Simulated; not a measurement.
# AlRu (Pm-3m): modes against uniaxial strain along [110]

Aim: how do the optical modes of AlRu (Pm-3m) shift and split under this strain?

Main program and level: unnamed code; DFT PBEsol, scalar-relativistic, plane waves, PAW; PAW set soft_1.

This is a report of a sequence of runs, with most program output left out.

## 1. Starting point

It takes space group Pm-3m (No. 221, cubic). The conventional cell has a = 2.992 Å, b = 2.992 Å, c = 2.992 Å, α = 90.00°, β = 90.00°, γ = 90.00°. Nearest to Al lie 8 Ru at 2.59 Å. Nearest to Ru lie 8 Al at 2.59 Å. Farther neighbours are not listed.

Structure file:

```cif
data_structure
_symmetry_space_group_name_H-M 'Pm-3m'
_symmetry_Int_Tables_number 221
_cell_length_a 2.9916
_cell_length_b 2.9916
_cell_length_c 2.9916
_cell_angle_alpha 90.000
_cell_angle_beta 90.000
_cell_angle_gamma 90.000
_cell_volume 26.77
loop_
_atom_site_label
_atom_site_type_symbol
_atom_site_symmetry_multiplicity
_atom_site_Wyckoff_symbol
_atom_site_fract_x
_atom_site_fract_y
_atom_site_fract_z
_atom_site_occupancy
Al1 Al 1 a 0.00000 0.00000 0.00000 1
Ru1 Ru 1 b 0.50000 0.50000 0.50000 1
```

## 2. Bringing the structure to rest

Harmonic phonons are second derivatives at a point where the forces vanish, and they are wanted at zero stress, so atoms and cell are relaxed first.

The input, input.yaml:

```yaml
crystal:
  lattice:
    - [2.9916, 0.0, 0.0]
    - [0.0, 2.9916, 0.0]
    - [0.0, 0.0, 2.9916]
  atoms:
    - { symbol: Al, position: [0.0, 0.0, 0.0] }
    - { symbol: Ru, position: [0.5, 0.5, 0.5] }
kpoints:
  mp_grid: { grid: [14, 14, 14] }
hamiltonian:
  xc: pbesol
  pseudopotentials: { kind: paw, paw: { folder: soft_1 }, xc_functional: pbe }
scf:
  occupations: { method: gaussian, width: 0.1 }
output:
  forces: true
  stress: true
  eigenvalues: true
relax:
  adjacent_minimum: "off"
  f_tol: 0.005
  max_steps: 80
  cell: { stress_tol: 0.05 }
```

Command:

```bash
dft run input.yaml --threads 4 --pin off --max-ram 10240MiB --backend cpu --events-out ev --progress --plain --runs-dir out
```

Elapsed: 2.4 s, on 4 threads of Intel Xeon Platinum 8488C (Sapphire Rapids), shared host; peak memory 0.41 GiB; 8 s of CPU time.

Step by step:

```csv
step,energy less that of the first step (eV),largest force component (eV/Å),pressure (GPa),volume (Å³)
1,0.0000,0.0000,-3.29,26.77
2,-0.0044,0.0000,0.89,26.26
3,-0.0046,0.0000,-0.02,26.37
4*,-0.0043,0.0000,-0.03,26.37
```

Relaxation steps marked * repeat the geometry before them on a plane-wave basis chosen anew for their cell, so energy and pressure can jump there.

Forces are held to the 48 operations that the run works with; a distortion that breaks them can't arise in this run.

```
conventional cell, symmetrised  before  after  change
                         a (Å)   2.992  2.976  -0.5 %
                         b (Å)   2.992  2.976  -0.5 %
                         c (Å)   2.992  2.976  -0.5 %
              volume (Å³/atom)   13.39  13.18  -1.5 %
```

The relaxed structure:

```xyz
2
Lattice="2.9763 0.0000 0.0000 0.0000 2.9763 0.0000 0.0000 0.0000 2.9763" Properties=species:S:1:pos:R:3 pbc="T T T"
Al    0.0000    0.0000    0.0000
Ru    1.4882    1.4882    1.4882
```

Numbers from this step:

| Quantity | Value |
| --- | --- |
| pressure | -0.02791 GPa |
| volume per atom | 13.18 Å³ |
| gap on the k-mesh | 0 eV |

In this step the volume went from 13.39 to 13.18 Å³/atom.

## 3. Tight relaxation

Phonons need small forces and stress, so the relaxation is finished with tight tolerances on 16×16×16 k points.

input.yaml, the sections that differ from step 2:

```yaml
crystal:
  lattice:
    - [2.9763250966, 0.0, 0.0]
    - [0.0, 2.9763250966, 0.0]
    - [0.0, 0.0, 2.9763250966]
  atoms:
    - { symbol: Al, position: [0.0, 0.0, 0.0] }
    - { symbol: Ru, position: [0.5, 0.5, 0.5] }
kpoints:
  mp_grid: { grid: [16, 16, 16] }
scf:
  occupations: { method: methfessel_paxton, width: 0.2 }
relax:
  adjacent_minimum: "off"
  f_tol: 0.001
  max_steps: 60
  cell: { stress_tol: 0.01 }
# hamiltonian, output: as in step 2
```

The job ended after 2.8 s (4 threads; peak memory 0.44 GiB; 9.4 s of CPU time).

Little changed from the start: no atom moved by 0.005 Å and no cell edge by 0.1 %.

Numbers from this step:

| Property | Result |
| --- | --- |
| pressure | -2.00e-4 GPa |

The forces vanish by symmetry and the pressure is 0.000 GPa, within the tolerances set. The cell now holds 13.18 Å³/atom.

## 4. Modes at rest

Phonons follow from the second derivative of the energy, found here by linear response.

The modes at rest are the reference of the series.

input.yaml, the sections that differ from step 3:

```yaml
crystal:
  lattice:
    - [2.9760064482, 0.0, 0.0]
    - [0.0, 2.9760064482, 0.0]
    - [0.0, 0.0, 2.9760064482]
  atoms:
    - { symbol: Al, position: [0.0, 0.0, 0.0] }
    - { symbol: Ru, position: [0.5, 0.5, 0.5] }
output:
  eigenvalues: true
phonons:
  method: dfpt
# kpoints, hamiltonian, scf: as in step 3
# relax: removed
```

Elapsed: 7.7 s, on 4 threads; peak memory 0.73 GiB.

This step gave:

| Quantity | Value |
| --- | --- |
| sum-rule residual before enforcement | 1.43e-5 eV/Å² |
| point group | m-3m |
| highest optical mode at the zone centre (no LO-TO term) | 321.5 cm⁻¹ |
| lowest optical zone-centre mode | 321.5 cm⁻¹ |

Patterns of degenerate modes are one choice out of their space. Modes at Γ, with each element's share of the kinetic energy:

```csv
mode,frequency (cm⁻¹),symmetry,Al %,Ru %
1,0.0,acoustic,21,79
2,0.0,acoustic,21,79
3,0.0,acoustic,21,79
4,321.5,T1u,79,21
5,321.5,T1u,79,21
6,321.5,T1u,79,21
```

Displacements in mode 4 (321.5 cm⁻¹), the largest set to 1:
```
Al1  0.00  0.00  1.00
Ru2  0.00  0.00 -0.27
```

Before it was imposed, the acoustic sum rule was missed by 1.4e-5 eV/Å². Small misses are needed for a sound result but don't prove that mesh and cutoff are converged. The lowest optical mode is real, 321 cm⁻¹.

## 5. A member of the series: uniaxial strain of +4 % along [110]

The cell takes a uniaxial strain of +4 % along [110]. The strained length and the angles are held, while the rest of the cell and the atoms relax.

input.yaml, the sections that differ from step 4:

```yaml
crystal:
  lattice:
    - [3.0305329277, 0.0645137784, 0.0]
    - [0.0645137784, 3.0305329277, 0.0]
    - [0.0, 0.0, 2.9415914599]
  atoms:
    - { symbol: Al, position: [0.0, 0.0, 0.0] }
    - { symbol: Ru, position: [0.5, 0.5, 0.5] }
  conventional_axes: [[1, 1, 0], [-1, 1, 0], [0, 0, 1]]
output:
  forces: true
  stress: true
  eigenvalues: true
relax:
  adjacent_minimum: "off"
  f_tol: 0.001
  max_steps: 60
  cell: { stress_tol: 0.01, fix: [a, angles] }
# kpoints, hamiltonian, scf: as in step 4
# phonons: removed
```

Wall time 12 s (4 threads); peak memory 0.6 GiB; 44 s of CPU time.

Step by step:

```
step  energy less that of the first step (eV)  largest force component (eV/Å)  pressure (GPa)  volume (Å³)
   1                                   0.0000                          0.0000           -4.67        27.00
   2                                  -0.0006                          0.0000           -3.51        26.85
   3                                  -0.0006                          0.0000           -3.73        26.88
   4                                  -0.0006                          0.0000           -3.72        26.88
  5*                                  -0.0005                          0.0000           -3.72        26.88
```

Relaxation steps marked * repeat the geometry before them on a plane-wave basis chosen anew for their cell, so energy and pressure can jump there.

The run keeps the 8 symmetry operations that it works with, so distortions that break them were not tested.

| conventional cell, symmetrised | before | after | change |
| --- | --- | --- | --- |
| a (Å) | 4.195 | 4.190 | -0.1 % |
| b (Å) | 4.377 | 4.377 | +0.0 % |
| c (Å) | 2.942 | 2.932 | -0.3 % |
| volume (Å³/atom) | 13.50 | 13.44 | -0.5 % |

The relaxed structure:

```xyz
2
Lattice="3.0289 0.0662 0.0000 0.0662 3.0289 0.0000 0.0000 0.0000 2.9316" Properties=species:S:1:pos:R:3 pbc="T T T"
Al    0.0000    0.0000    0.0000
Ru    1.5475    1.5475    1.4658
```

This step gave:

- pressure: -3.725 GPa
- volume per atom: 13.44 Å³

The forces vanish by symmetry.

The cell shrank by 0.5 % in volume.

## 6. Zone-centre modes of the member: uniaxial strain of +4 % along [110]

The zone-centre modes follow for uniaxial strain of +4 % along [110].

input.yaml, the sections that differ from step 5:

```yaml
crystal:
  lattice:
    - [3.0288604947, 0.0661862114, 0.0]
    - [0.0661862114, 3.0288604947, 0.0]
    - [0.0, 0.0, 2.9315693392]
  atoms:
    - { symbol: Al, position: [0.0, 0.0, 0.0] }
    - { symbol: Ru, position: [0.5, 0.5, 0.5] }
output:
  eigenvalues: true
phonons:
  method: dfpt
# kpoints, hamiltonian, scf: as in step 5
# relax: removed
```

The job ended after 30 s (4 threads; peak memory 1.4 GiB; 1.8 min of CPU time).

This step gave:

```
sum-rule residual before enforcement                    : 7.90e-5 eV/Å²
point group                                             : mmm
highest optical mode at the zone centre (no LO-TO term) : 340.7 cm⁻¹
lowest optical zone-centre mode                         : 279.3 cm⁻¹
```

Patterns of degenerate modes are one choice out of their space. The modes at Γ (shares of kinetic energy by element, %):

```csv
mode,frequency (cm⁻¹),symmetry,Al %,Ru %
1,0.0,acoustic,21,79
2,0.0,acoustic,21,79
3,0.0,acoustic,21,79
4,279.3,B2u,79,21
5,305.9,B1u,79,21
6,340.7,B3u,79,21
```

Displacements in mode 4 (279.3 cm⁻¹), the largest set to 1:
```
Al1  1.00  1.00  0.00
Ru2 -0.27 -0.27  0.00
```

Displacements in mode 6 (340.7 cm⁻¹), the largest set to 1:
```
Al1  1.00 -1.00  0.00
Ru2 -0.27  0.27  0.00
```

The lowest optical mode is real, 279 cm⁻¹, and the highest lies at 340.7 cm⁻¹.

Between step 4 and this run (strain 4 %) the value for the highest optical mode at the zone centre (no LO-TO term) moves from 321 cm⁻¹ to 341 cm⁻¹ (+6 %).

## 7. Relaxation of a member: uniaxial strain of -4 % along [110]

The cell takes a uniaxial strain of -4 % along [110]. The strained length and the angles are held, while the rest of the cell and the atoms relax.

input.yaml, the sections that differ from step 6:

```yaml
crystal:
  lattice:
    - [2.9220154653, -0.065049275, 0.0]
    - [-0.065049275, 2.9220154653, 0.0]
    - [0.0, 0.0, 3.0175571524]
  atoms:
    - { symbol: Al, position: [0.0, 0.0, 0.0] }
    - { symbol: Ru, position: [0.5, 0.5, 0.5] }
  conventional_axes: [[1, 1, 0], [-1, 1, 0], [0, 0, 1]]
output:
  forces: true
  stress: true
  eigenvalues: true
relax:
  adjacent_minimum: "off"
  f_tol: 0.001
  max_steps: 60
  cell: { stress_tol: 0.01, fix: [a, angles] }
# kpoints, hamiltonian, scf: as in step 6
# phonons: removed
```

It took 9.2 s on 4 threads; peak memory 0.59 GiB; 34 s of CPU time.

The steps of the relaxation:

```
step  energy less that of the first step (eV)  largest force component (eV/Å)  pressure (GPa)  volume (Å³)
   1                                   0.0000                          0.0000            5.79        25.75
   2                                  -0.0008                          0.0000            4.08        25.94
   3                                  -0.0008                          0.0000            4.26        25.92
  4*                                  -0.0010                          0.0000            4.26        25.92
```

Relaxation steps marked * repeat the geometry before them on a plane-wave basis chosen anew for their cell, so energy and pressure can jump there.

The run keeps the 8 symmetry operations that it works with, so distortions that break them were not tested.

```
conventional cell, symmetrised  before  after  change
                         a (Å)   4.040  4.040  -0.0 %
                         b (Å)   4.224  4.230  +0.1 %
                         c (Å)   3.018  3.033  +0.5 %
              volume (Å³/atom)   12.88  12.96  +0.7 %
```

The relaxed structure:

```xyz
2
Lattice="2.9240 -0.0670 0.0000 -0.0670 2.9240 0.0000 0.0000 0.0000 3.0334" Properties=species:S:1:pos:R:3 pbc="T T T"
Al    0.0000    0.0000    0.0000
Ru    1.4285    1.4285    1.5167
```

Numbers from this step:

```
pressure        : 4.264 GPa
volume per atom : 12.96 Å³
```

The forces vanish by symmetry.

The cell grew by 0.7 % in volume.

## 8. Modes of this member: uniaxial strain of -4 % along [110]

The zone-centre modes follow for uniaxial strain of -4 % along [110].

input.yaml, the sections that differ from step 7:

```yaml
crystal:
  lattice:
    - [2.9239693197, -0.0670031294, 0.0]
    - [-0.0670031294, 2.9239693197, 0.0]
    - [0.0, 0.0, 3.0333847968]
  atoms:
    - { symbol: Al, position: [0.0, 0.0, 0.0] }
    - { symbol: Ru, position: [0.5, 0.5, 0.5] }
output:
  eigenvalues: true
phonons:
  method: dfpt
# kpoints, hamiltonian, scf: as in step 7
# relax: removed
```

Wall time 30 s (4 threads); peak memory 1.4 GiB.

This step gave:

* sum-rule residual before enforcement: 8.22e-5 eV/Å²
* highest optical mode at the zone centre (no LO-TO term): 358.7 cm⁻¹
* lowest optical zone-centre mode: 295.9 cm⁻¹

Patterns of degenerate modes are one choice out of their space. Modes at Γ, with each element's share of the kinetic energy:

```csv
mode,frequency (cm⁻¹),symmetry,Al %,Ru %
1,0.0,acoustic,21,79
2,0.0,acoustic,21,79
3,0.0,acoustic,21,79
4,295.9,B2u,79,21
5,339.3,B1u,79,21
6,358.7,B3u,79,21
```

The lowest optical mode is real, 296 cm⁻¹, and the highest lies at 358.7 cm⁻¹.

For the highest optical mode at the zone centre (no LO-TO term), step 4 gave 321 cm⁻¹; this run, with strain -4 %, gives 359 cm⁻¹ (+12 %).

## 9. The series together

The members are set side by side, also those not shown above.

Stress is positive in compression; energies are extrapolated to zero smearing, and E0 is that at rest; the edges not held and the atoms are relaxed in each cell; all runs use 16×16×16 k points and Methfessel-Paxton smearing of 0.2 eV. State of the crystal along the series:

```
strain (%)  stress along the axis (GPa)  free strain along [-110] (%)  free strain along [001] (%)  E - E0 (meV/atom)
        -4                        12.79                        0.5029                        1.928              21.05
        -3                        9.498                        0.3716                        1.396              11.69
        -2                        6.253                        0.2426                       0.9007               5.13
        -1                        3.082                        0.1168                       0.4376              1.264
         0                     -2.00e-4                             0                            0                  0
         1                       -2.979                       -0.1146                      -0.4088               1.23
         2                        -5.84                       -0.2261                      -0.7944              4.841
         3                       -8.572                       -0.3356                       -1.156               10.7
         4                       -11.17                        -0.448                       -1.493              18.68
```

Optical modes are counted from below at rest and tracked from member to member by their patterns, and modes that stay within 0.3 cm⁻¹ of each other stand once; labels, where given, are those at rest; the edges not held and the atoms are relaxed in each cell; all runs use 16×16×16 k points and Methfessel-Paxton smearing of 0.2 eV. Optical modes along the series:

```csv
strain (%),"optical mode 1 T1u, moving along [110] (cm⁻¹)","optical mode 2 T1u, moving along [001] (cm⁻¹)","optical mode 3 T1u, moving along [-110] (cm⁻¹)"
-4,358.7,339.3,295.9
-3,350,334.7,303
-2,340.8,330.1,309.6
-1,331.3,325.8,315.8
0,321.5,321.5,321.5
1,311.3,317.3,326.8
2,300.9,313.4,331.7
3,290.2,309.6,336.4
4,279.3,305.9,340.7
```

Value and slope at zero strain of a cubic (a lower polynomial where under five rows exist) through the rows within 2 % of rest. Slopes at rest:

| mode | frequency (cm⁻¹) | shift per percent of strain (cm⁻¹) | shift per GPa of compressive stress (cm⁻¹) |
| --- | --- | --- | --- |
| optical mode 1 T1u, moving along [110] | 321.5 | -9.98 | 3.29 |
| optical mode 2 T1u, moving along [001] | 321.5 | -4.21 | 1.39 |
| optical mode 3 T1u, moving along [-110] | 321.5 | 5.48 | -1.81 |

## 10. Summary of results

```json
{
  "members": "9",
  "highest optical mode at the zone centre (no LO-TO term), at rest": "321.5 cm⁻¹",
  "Young’s modulus along [110]": "303 GPa",
  "optical mode 1 T1u, moving along [110], shift per percent": "-9.98 cm⁻¹",
  "optical mode 2 T1u, moving along [001], shift per percent": "-4.21 cm⁻¹",
  "optical mode 3 T1u, moving along [-110], shift per percent": "5.48 cm⁻¹"
}
```

**Reading.** The stress changes by 3.03 GPa for each percent, a Young’s modulus of 303 GPa along [110]. For each percent the free edges respond with -0.12 % along [-110] and -0.42 % along [001]. The strain lowers the symmetry: the level at 321.5 cm⁻¹ splits, into 358.7, 339.3 and 295.9 cm⁻¹ at -4 %. The fastest shift in the table of slopes is -10.0 cm⁻¹ for each percent (optical mode 1 T1u, moving along [110]), or 3.3 cm⁻¹ for each GPa of compressive stress. For small strain, the measured shift of a line that Raman or infrared light can see, divided by its slope, estimates the stress, if the state of stress is of this kind. These are harmonic frequencies at zero temperature: anharmonic shifts, linewidths and thermal expansion are left out. With no gap, or one that is small against the smearing, the frequencies hang on the k mesh and the smearing, most of all near Kohn anomalies. The runs are without spin polarisation, although the cell has an odd electron count. The PAW files were made for PBE; the program adapts parts of them to the functional of the run, but their partial waves stay those of PBE, an approximation that was not tested in this session. Only the zone centre was solved, so an instability at another wavevector cannot show here.

[Logs are printed without paths, hosts, clocks, repeated set-up lines and the standing remarks that a program may print on its own settings, such as how far it seeks lower states.]

[Hosts, paths, dates, database ids (printed as entryN), source tags and the programs' standing remarks are cut or masked in the printed files.]
